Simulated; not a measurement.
**Rh_Zn in ZnO (P6_3mc), charge +2**

One charge state (+2) of a substitutional impurity in ZnO (P6_3mc), run in a cell of 72 host atoms with 1 Zn taken out and 1 Rh put in.

Calculated with an electronic-structure code; plane-wave PAW DFT, r2SCAN; relaxation and single points of a defect supercell at fixed charge in a uniform background.

## Step 1: The starting structure

The cell holds 72 atoms: 35 Zn, 36 O and 1 Rh. Cell: a = 9.705 Å, b = 9.705 Å, c = 10.424 Å, α = 90.0°, β = 90.0°, γ = 120.0°. It derives from ZnO (space group P6_3mc). Nearest the centre at fractional (0.444, 0.556, 0.500): Rh38 at 0.00 Å, O11 at 1.97 Å, O43 at 1.97 Å, O35 at 1.97 Å, O40 at 1.98 Å, Zn13 at 3.21 Å, Zn9 at 3.21 Å, Zn41 at 3.21 Å. The cell carries charge +2.

Screening for the image-charge correction: ε∞ = (5.30, 5.30, 5.34), ε0 = (10.11, 10.11, 10.97), computed on the host (DFPT, PBEsol, on the r2SCAN cell), and a cell off the functional's own equilibrium shifts the ionic part.

The cell's shortest repeat is 9.7 Å.

The total moment is held at 1 μB.

## Step 2: Relaxation, r2SCAN

Each atom starts 0.05 Å or so off its site in a random direction: a symmetric start keeps its symmetry, and would miss off-centre moves and Jahn–Teller distortions. Forces are taken at one point at (¼, ¼, ¼). The cell holds 2 electrons fewer than the neutral one, with a uniform background that keeps it neutral on the whole. The electron count is odd, so at least one spin is unpaired; this run locks the moment at 1 μB.

qp2_M1.relax/input.yaml reads:

```yaml
crystal:
  lattice:
    - [9.70468608, 0.0, 0.0]
    - [-4.85234304, 8.40450468, 0.0]
    - [0.0, 0.0, 10.4244165]
  atoms:
    - { symbol: Zn, position: [0.22222222, 0.11111111, 0.25020876] }
    - { symbol: Zn, position: [0.11111111, 0.22222222, 0.00020876] }
    - { symbol: O, position: [0.22222222, 0.11111111, 0.43994624] }
    - { symbol: O, position: [0.11111111, 0.22222222, 0.18994624] }
    - { symbol: Zn, position: [0.22222222, 0.11111111, 0.75020876] }
    - { symbol: Zn, position: [0.11111111, 0.22222222, 0.50020876] }
    - { symbol: O, position: [0.22222222, 0.11111111, 0.93994624] }
    - { symbol: O, position: [0.11111111, 0.22222222, 0.68994624] }
    - { symbol: Zn, position: [0.22222222, 0.44444444, 0.25020876] }
    - { symbol: Zn, position: [0.11111111, 0.55555556, 0.00020876] }
    - { symbol: O, position: [0.22222222, 0.44444444, 0.43994624] }
    - { symbol: O, position: [0.11111111, 0.55555556, 0.18994624] }
    - { symbol: Zn, position: [0.22222222, 0.44444444, 0.75020876] }
    - { symbol: Zn, position: [0.11111111, 0.55555556, 0.50020876] }
    - { symbol: O, position: [0.22222222, 0.44444444, 0.93994624] }
    - { symbol: O, position: [0.11111111, 0.55555556, 0.68994624] }
    - { symbol: Zn, position: [0.22222222, 0.77777778, 0.25020876] }
    - { symbol: Zn, position: [0.11111111, 0.88888889, 0.00020876] }
    - { symbol: O, position: [0.22222222, 0.77777778, 0.43994624] }
    - { symbol: O, position: [0.11111111, 0.88888889, 0.18994624] }
    - { symbol: Zn, position: [0.22222222, 0.77777778, 0.75020876] }
    - { symbol: Zn, position: [0.11111111, 0.88888889, 0.50020876] }
    - { symbol: O, position: [0.22222222, 0.77777778, 0.93994624] }
    - { symbol: O, position: [0.11111111, 0.88888889, 0.68994624] }
    - { symbol: Zn, position: [0.55555556, 0.11111111, 0.25020876] }
    - { symbol: Zn, position: [0.44444444, 0.22222222, 0.00020876] }
    - { symbol: O, position: [0.55555556, 0.11111111, 0.43994624] }
    - { symbol: O, position: [0.44444444, 0.22222222, 0.18994624] }
    - { symbol: Zn, position: [0.55555556, 0.11111111, 0.75020876] }
    - { symbol: Zn, position: [0.44444444, 0.22222222, 0.50020876] }
    - { symbol: O, position: [0.55555556, 0.11111111, 0.93994624] }
    - { symbol: O, position: [0.44444444, 0.22222222, 0.68994624] }
    - { symbol: Zn, position: [0.55555556, 0.44444444, 0.25020876] }
    - { symbol: Zn, position: [0.44444444, 0.55555556, 0.00020876] }
    - { symbol: O, position: [0.55555556, 0.44444444, 0.43994624] }
    - { symbol: O, position: [0.44444444, 0.55555556, 0.18994624] }
    - { symbol: Zn, position: [0.55555556, 0.44444444, 0.75020876] }
    - { symbol: Rh, position: [0.44444444, 0.55555556, 0.50020876], spin: 1.0 }
    - { symbol: O, position: [0.55555556, 0.44444444, 0.93994624] }
    - { symbol: O, position: [0.44444444, 0.55555556, 0.68994624] }
    - { symbol: Zn, position: [0.55555556, 0.77777778, 0.25020876] }
    - { symbol: Zn, position: [0.44444444, 0.88888889, 0.00020876] }
    - { symbol: O, position: [0.55555556, 0.77777778, 0.43994624] }
    - { symbol: O, position: [0.44444444, 0.88888889, 0.18994624] }
    - { symbol: Zn, position: [0.55555556, 0.77777778, 0.75020876] }
    - { symbol: Zn, position: [0.44444444, 0.88888889, 0.50020876] }
    - { symbol: O, position: [0.55555556, 0.77777778, 0.93994624] }
    - { symbol: O, position: [0.44444444, 0.88888889, 0.68994624] }
    - { symbol: Zn, position: [0.88888889, 0.11111111, 0.25020876] }
    - { symbol: Zn, position: [0.77777778, 0.22222222, 0.00020876] }
    - { symbol: O, position: [0.88888889, 0.11111111, 0.43994624] }
    - { symbol: O, position: [0.77777778, 0.22222222, 0.18994624] }
    - { symbol: Zn, position: [0.88888889, 0.11111111, 0.75020876] }
    - { symbol: Zn, position: [0.77777778, 0.22222222, 0.50020876] }
    - { symbol: O, position: [0.88888889, 0.11111111, 0.93994624] }
    - { symbol: O, position: [0.77777778, 0.22222222, 0.68994624] }
    - { symbol: Zn, position: [0.88888889, 0.44444444, 0.25020876] }
    - { symbol: Zn, position: [0.77777778, 0.55555556, 0.00020876] }
    - { symbol: O, position: [0.88888889, 0.44444444, 0.43994624] }
    - { symbol: O, position: [0.77777778, 0.55555556, 0.18994624] }
    - { symbol: Zn, position: [0.88888889, 0.44444444, 0.75020876] }
    - { symbol: Zn, position: [0.77777778, 0.55555556, 0.50020876] }
    - { symbol: O, position: [0.88888889, 0.44444444, 0.93994624] }
    - { symbol: O, position: [0.77777778, 0.55555556, 0.68994624] }
    - { symbol: Zn, position: [0.88888889, 0.77777778, 0.25020876] }
    - { symbol: Zn, position: [0.77777778, 0.88888889, 0.00020876] }
    - { symbol: O, position: [0.88888889, 0.77777778, 0.43994624] }
    - { symbol: O, position: [0.77777778, 0.88888889, 0.18994624] }
    - { symbol: Zn, position: [0.88888889, 0.77777778, 0.75020876] }
    - { symbol: Zn, position: [0.77777778, 0.88888889, 0.50020876] }
    - { symbol: O, position: [0.88888889, 0.77777778, 0.93994624] }
    - { symbol: O, position: [0.77777778, 0.88888889, 0.68994624] }
  host:
    repeats: [3, 3, 2]
    atoms:
      - { symbol: Zn, position: [0.66666667, 0.33333333, 0.50041751] }
      - { symbol: Zn, position: [0.33333333, 0.66666667, 0.00041751] }
      - { symbol: O, position: [0.66666667, 0.33333333, 0.87989249] }
      - { symbol: O, position: [0.33333333, 0.66666667, 0.37989249] }
total_charge: 2
basis:
  ecutwfc: 500
  xc_grid: 2
hamiltonian:
  xc: r2scan
  pseudopotentials: { kind: paw, paw: { folder: soft_1 } }
kpoints:
  mp_grid: { grid: [1, 1, 1], shift: [0.25, 0.25, 0.25] }
magnetization:
  spin_polarized: true
  initial_magnetization: 1
  spin_locking: { lock_magnetization: hard }
scf:
  occupations: { method: fixed }
  max_iter: 100
output:
  forces: true
  charged_corrections:
    epsilon: [5.3, 5.3, 5.34]
    static_epsilon: [10.11, 10.11, 10.97]
    defect_position: [0.444444, 0.555556, 0.500209]
relax:
  f_tol: 0.02
  max_steps: 80
  random_displacement: { amplitude: 0.05, seed: 9510 }
checkpoint:
  write: "../qp2_M1.relax.run"
  compress: false
  write_wavefunctions: true
  write_every: 100000
```

The run is started by

```sh
$ dft run input.yaml --threads 32 --pin off --max-ram 56524MiB --backend cuda --events-out ev --progress --plain --runs-dir out --max-vram 78GiB
```

Output:

```text
Warning: This run holds its total moment fixed (magnetization.spin_locking.lock_magnetization: hard) and mixes its density by anderson or broyden (scf.mixing.algorithm, typed or taken by auto). Slabs  [...]
Engine: dft, aarch64-unknown-linux-gnu
[...]
Pseudopotential: Zn, paw, valence charge 12, recommended cutoff 500 eV (meta_gga), soft_1/Zn.paw
Pseudopotential: O, paw, valence charge 6, recommended cutoff 500 eV (meta_gga), soft_1/O.paw
Pseudopotential: Rh, paw, valence charge 17, recommended cutoff 500 eV (meta_gga), soft_1/Rh.paw
Functional definition: r2SCAN
[...]
Crystal: 72 atoms, lattice volume = 850.248 Å³
Basis set: ecut = 500 eV, 21561 PW (Γ), exchange–correlation on 144×144×160 points (8 copies of the dense FFT grid, shifted against one another)
Bands: 398, of which v1, the nominal top of the filled ones, is band 326 counted from 1 (325 counted from 0)
[...]
spin=Collinear: Resta preconditioning applied to the charge; magnetization (m = ρ↑ − ρ↓) channel mixes plain (no charge-response kernel on spin).
SCF iter   2: F=—  HF=-143325.092567 eV  |F-HF|=—  |Δ(HF+E_count)|=    3.71e1  Δρ=4.71e-2 (↑4.71e-2 ↓4.34e-2)  dr2=5.97e1  dr2_τ=3.25e0  dr2_m=2.59e-1  M=1.000 μB ∫|m|=1.118 μB  β_m=1.20  ethr=3.10e-3 [...]
[...]
SCF 1 converged in 19 iterations: F = -143317.391740 eV  dr2 = 8.11e-7
[...]
SCF 4 converged in 9 iterations: F = -143318.891756 eV  dr2 = 3.76e-5
[...]
SCF 7 converged in 8 iterations: F = -143318.997780 eV  dr2 = 3.83e-7
[...]
SCF 13 converged in 10 iterations: F = -143318.989142 eV  dr2 = 4.35e-6
[...]
SCF 28 converged in 11 iterations: F = -143319.358565 eV  dr2 = 3.67e-7
[...]
SCF 31 converged in 8 iterations: F = -143319.369827 eV  dr2 = 2.16e-7
[...]
```

The job ended after 36 s (1 × NVIDIA GB200 with 32 threads of Arm Neoverse V2, shared host; peak memory 2.4 GiB).

The steps of the relaxation (22 of 32):

| step | energy less that of the first step (eV) | largest force component (eV/Å) |
| --- | --- | --- |
| 1 | 0.0000 | 1.3309 |
| 2 | -0.8530 | 0.9091 |
| 4 | -1.5000 | 0.6215 |
| 5 | -1.5709 | 0.4414 |
| 7 | -1.6060 | 0.0685 |
| 8 | -1.6075 | 0.0604 |
| 10 | -1.6103 | 0.0854 |
| 11 | -1.6125 | 0.1003 |
| 13 | -1.5974 | 0.7101 |
| 14 | -1.6463 | 0.2287 |
| 16 | -1.6661 | 0.2980 |
| 17 | -1.6997 | 0.0516 |
| 19 | -1.7189 | 0.1820 |
| 20 | -1.7279 | 0.0850 |
| 22 | -1.7399 | 0.1191 |
| 23 | -1.7484 | 0.3814 |
| 25 | -1.8064 | 0.3769 |
| 26 | -1.8753 | 0.3711 |
| 28 | -1.9668 | 0.1626 |
| 29 | -1.9755 | 0.1244 |
| 31 | -1.9781 | 0.0184 |
| 32 | -1.9781 | 0.0183 |

Relaxation steps 13, 16, 24 were tried and not accepted.

The atoms that moved most (Å, from the sites as typed, ahead of the random displacement, the mean shift of all atoms taken out):

| atom | dx | dy | dz | length |
| --- | --- | --- | --- | --- |
| O36 | -0.058 | 0.032 | 0.834 | 0.837 |
| Zn34 | -0.021 | 0.012 | -0.372 | 0.373 |
| Rh38 | -0.080 | 0.045 | -0.326 | 0.339 |
| O40 | -0.037 | 0.022 | -0.220 | 0.224 |
| O11 | -0.049 | -0.139 | 0.094 | 0.174 |
| O43 | 0.096 | 0.112 | 0.093 | 0.174 |
| Zn6 | 0.010 | -0.157 | 0.067 | 0.171 |
| Zn70 | 0.140 | 0.069 | 0.067 | 0.170 |

The largest force component ends at 0.0183 eV/Å, within the tolerance of 0.02 eV/Å. The energy fell by 1.98 eV, counted from the randomly displaced start.

Neighbours of Rh38 at the end:

| atom | distance (Å) |
| --- | --- |
| O35 | 1.924 |
| O11 | 1.953 |
| O43 | 1.953 |
| O36 | 2.074 |
| O40 | 2.085 |
| Zn41 | 3.013 |
| Zn9 | 3.014 |
| Zn33 | 3.039 |

## Step 3: Levels and charges at this geometry

Defect states can disperse in a cell of this size, so the energy is taken again at a 2×2×2 shifted mesh, on the relaxed structure. This run also reports how far each state near the gap is spread, and the spin density at the nuclei.

The sampling is now a 2×2×2 shifted mesh.

qp2_M1.point/input.yaml reads:

```yaml
crystal:
  checkpoint: "../qp2_M1.relax.run"
  host: checkpoint
total_charge: 2
basis:
  ecutwfc: 500
  xc_grid: 2
hamiltonian:
  xc: r2scan
  pseudopotentials: { kind: paw, paw: { folder: soft_1 } }
kpoints:
  mp_grid: { grid: [2, 2, 2], shift: [0.5, 0.5, 0.5] }
magnetization:
  spin_polarized: true
  initial_magnetization: 1
  spin_locking: { lock_magnetization: hard }
scf:
  occupations: { method: fermi_dirac, width: 0.01 }
  max_iter: 100
output:
  forces: true
  eigenvalues: true
  charged_corrections:
    epsilon: [5.3, 5.3, 5.34]
    static_epsilon: [10.11, 10.11, 10.97]
    defect_position: [0.444444, 0.555556, 0.500209]
  eigenstates: { localisation: true }
  populations: true
  efg: {}
checkpoint:
  read: "../qp2_M1.relax.run"
  write: "../qp2_M1.point.run"
  compress: false
  write_wavefunctions: false
  write_every: 100000
```

Output:

```text
[...]
crystal.checkpoint: the structure is that of <dir>, a `relax` run, at its step 32: its result, under r2scan at a charge of 2 e; 72 atoms read, 1 with a starting moment; crystal.structure_sha256 for th [...]
Rh: output.efg is read without spin–orbit coupling, which moves field gradients at and beside such atoms by some per cent and up to a factor of two; PAW files take it under magnetization.noncollinear  [...]
[...]
Crystal: 72 atoms, lattice volume = 850.248 Å³
Basis set: ecut = 500 eV, 21561 PW (Γ), exchange–correlation on 144×144×160 points (8 copies of the dense FFT grid, shifted against one another)
Bands: 398, of which v1, the nominal top of the filled ones, is band 326 counted from 1 (325 counted from 0)
[...]
k-points: 4 of 8 (time reversal used)
[...]
SCF 1 converged in 10 iterations: F = -143318.878526 eV  dr2 = 4.41e-8
[...]
SCF converged after 10 iterations
[...]
--- Löwdin populations: 72 sites ---
[...]
spilling = 0.008788 (of n_electrons = 651.000000)
[...]
```

Run time: 8.5 s. Hardware: 1 × NVIDIA GB200 with 32 threads; peak memory 2.8 GiB.

Under r2SCAN at a 2×2×2 shifted mesh the largest force component on this structure is 0.04 eV/Å.

States next to the filling edge at the first k-point, on the run's own zero (eigenstates.tsv). The participation number counts the atoms that a state is spread over, of 72; bands count from 0.

| spin | band | energy (eV) | occupation | participation | largest share on | share |
| --- | --- | --- | --- | --- | --- | --- |
| down | 319 | 6.654 | 1.00 | 47.8 | Rh38 | 0.07 |
| down | 320 | 6.693 | 1.00 | 54.0 | O31 | 0.04 |
| down | 321 | 6.782 | 1.00 | 25.3 | Rh38 | 0.16 |
| down | 322 | 6.821 | 1.00 | 17.9 | Rh38 | 0.20 |
| down | 323 | 6.928 | 1.00 | 24.6 | Rh38 | 0.16 |
| down | 324 | 6.950 | 1.00 | 45.6 | Rh38 | 0.06 |
| down | 325 | 8.215 | 0.00 | 3.3 | Rh38 | 0.51 |
| down | 326 | 8.293 | 0.00 | 3.0 | Rh38 | 0.54 |
| down | 327 | 9.554 | 0.00 | 6.8 | Rh38 | 0.35 |
| down | 328 | 9.796 | 0.00 | 33.1 | Rh38 | 0.13 |
| down | 329 | 10.581 | 0.00 | 48.6 | Zn34 | 0.06 |
| up | 320 | 6.668 | 1.00 | 47.5 | Rh38 | 0.06 |
| up | 321 | 6.722 | 1.00 | 47.2 | Rh38 | 0.06 |
| up | 322 | 6.763 | 1.00 | 41.4 | Rh38 | 0.09 |
| up | 323 | 6.873 | 1.00 | 49.0 | Rh38 | 0.06 |
| up | 324 | 6.938 | 1.00 | 46.5 | O55 | 0.05 |
| up | 325 | 7.097 | 1.00 | 6.2 | Rh38 | 0.35 |
| up | 326 | 8.085 | 0.00 | 3.4 | Rh38 | 0.50 |
| up | 327 | 9.265 | 0.00 | 4.1 | Rh38 | 0.46 |
| up | 328 | 9.728 | 0.00 | 69.3 | Rh38 | 0.03 |
| up | 329 | 10.546 | 0.00 | 48.6 | Zn34 | 0.07 |
| up | 330 | 10.620 | 0.00 | 59.4 | O19 | 0.03 |

Under r2SCAN at the first k-point of a 2×2×2 shifted mesh, the highest filled state is spin up, spread over 6 of 72 atoms, and the lowest empty one, 0.99 eV above it, is spin up, spread over 3 of 72 atoms.

The largest moments in the atoms' spheres: Rh38 0.47, O43 0.12, O11 0.12, O35 0.07, O51 0.02, O36 -0.01 μB.

Isotropic hyperfine couplings from the contact spin densities (Fermi contact term with core polarisation, no dipolar part), the largest:

| atom | isotope | distance from the centre (Å) | contact spin density (e/Å³) | A (MHz) |
| --- | --- | --- | --- | --- |
| Rh38 | 103Rh | 0.34 | -2.30 | 48.3 |
| O43 | 17O | 2.05 | 0.432 | -38.8 |
| O11 | 17O | 2.05 | 0.432 | -38.8 |
| O35 | 17O | 1.89 | 0.128 | -11.5 |
| O51 | 17O | 4.98 | 0.111 | -10.0 |
| Zn62 | 67Zn | 3.29 | 0.0967 | 4.0 |
| Zn30 | 67Zn | 3.29 | 0.0961 | 4.0 |
| Zn70 | 67Zn | 3.37 | 0.0907 | 3.8 |
| Zn6 | 67Zn | 3.36 | 0.0903 | 3.7 |
| Zn41 | 67Zn | 3.30 | -0.0614 | -2.5 |

From the caveats of place-levels on the r2SCAN run of this state at a 2×2×2 shifted mesh, each cut to its opening words:

- charge +2 (1 μB): it parts from the run at its places by a charge that spreads by about 1.8 Å along one vector (1.5 Å or more is wide), by its potential at epsilon [5.3, 5.3, [...]
- charge +2 (1 μB): its alignment with the host at atomic sites is doubtful: the mean over the far sites moves by -0.1179 eV from their farther parts to their nearer, more than [...]
- charge +2 (1 μB): the far atoms show a dipole or second moment of the defect's charge, for which the correction takes or leaves out 0.102 eV: further moments aren't read, and [...]
- charge +2 (1 μB): its displacements don't fall off away from the defect: farther atoms stand 0.031 Å off the host's places
- charge +2 (1 μB): flagged: stability check not made

## Step 4: Summary of results

- charge: +2
- total moment: 1.00 μB, locked in the input
- energy gained in the first finished relaxation of this state as set up: 1.98 eV, from the randomly displaced start
- largest displacement from the ideal sites: 0.84 Å
- neighbours of Rh38: O 1.92, O 1.95, O 1.95, O 2.07, O 2.08, Zn 3.01, Zn 3.01, Zn 3.04 Å
- correction by place-levels, image charge and alignment (r2SCAN): 1.14 eV
- move of Rh38 off its site: 0.34 Å
- highest filled state at the first k-point: spin up, spread over 6 of 72 atoms
- lowest empty state at the first k-point: 0.99 eV above it, spin up, spread over 3 of 72 atoms
- largest moment in an atom's sphere: 0.47 μB on Rh38
- largest contact hyperfine coupling: 48 MHz (103Rh, Rh38)

At charge +2 the cell relaxes by 1.98 eV from its start (a figure that depends in part on that start) in its first finished relaxation; after the last one (r2SCAN) atoms stand up to 0.84 Å from the ideal sites; at the first k-point the highest filled state is spread over 6 of 72 atoms and the lowest empty one lies 0.99 eV above it. place-levels (r2SCAN) holds charge +2 at 1 μB (lowest), 3 μB (0.56 eV over the lowest) and 5 μB (0.72 eV over the lowest), and puts (+2/+1) at 0.15 eV above the valence top, with a gap of 1.23 eV. The energy fell by 1.978 eV from the randomly displaced start; against the sites as typed, O36 ends farthest off, by 0.84 Å, once the mean shift is taken out. Against a neutral run at the same places, place-levels reads the difference in charge as wide (1.80 Å where it is widest against the cell, wide from 1.46 Å); the carrier so read can be that of either run. What this leaves open: r2SCAN makes the gap too small and tends to spread out bound carriers; spin–orbit coupling, which can matter with heavy atoms, is left out.

[Logs are printed without paths, hosts, clocks, repeated set-up lines and the standing remarks that a program may print on its own settings, such as how far it seeks lower states.]

[Hosts, paths, dates, database ids (printed as entryN), source tags and the programs' standing remarks are cut or masked in the printed files.]

[A defect's name tells the site on which it was built; relaxed atoms can leave that site.]

[For some hosts the program warned that the k-mesh of the response run may be too coarse for force constants and the static dielectric constant; such warnings are not shown here.]
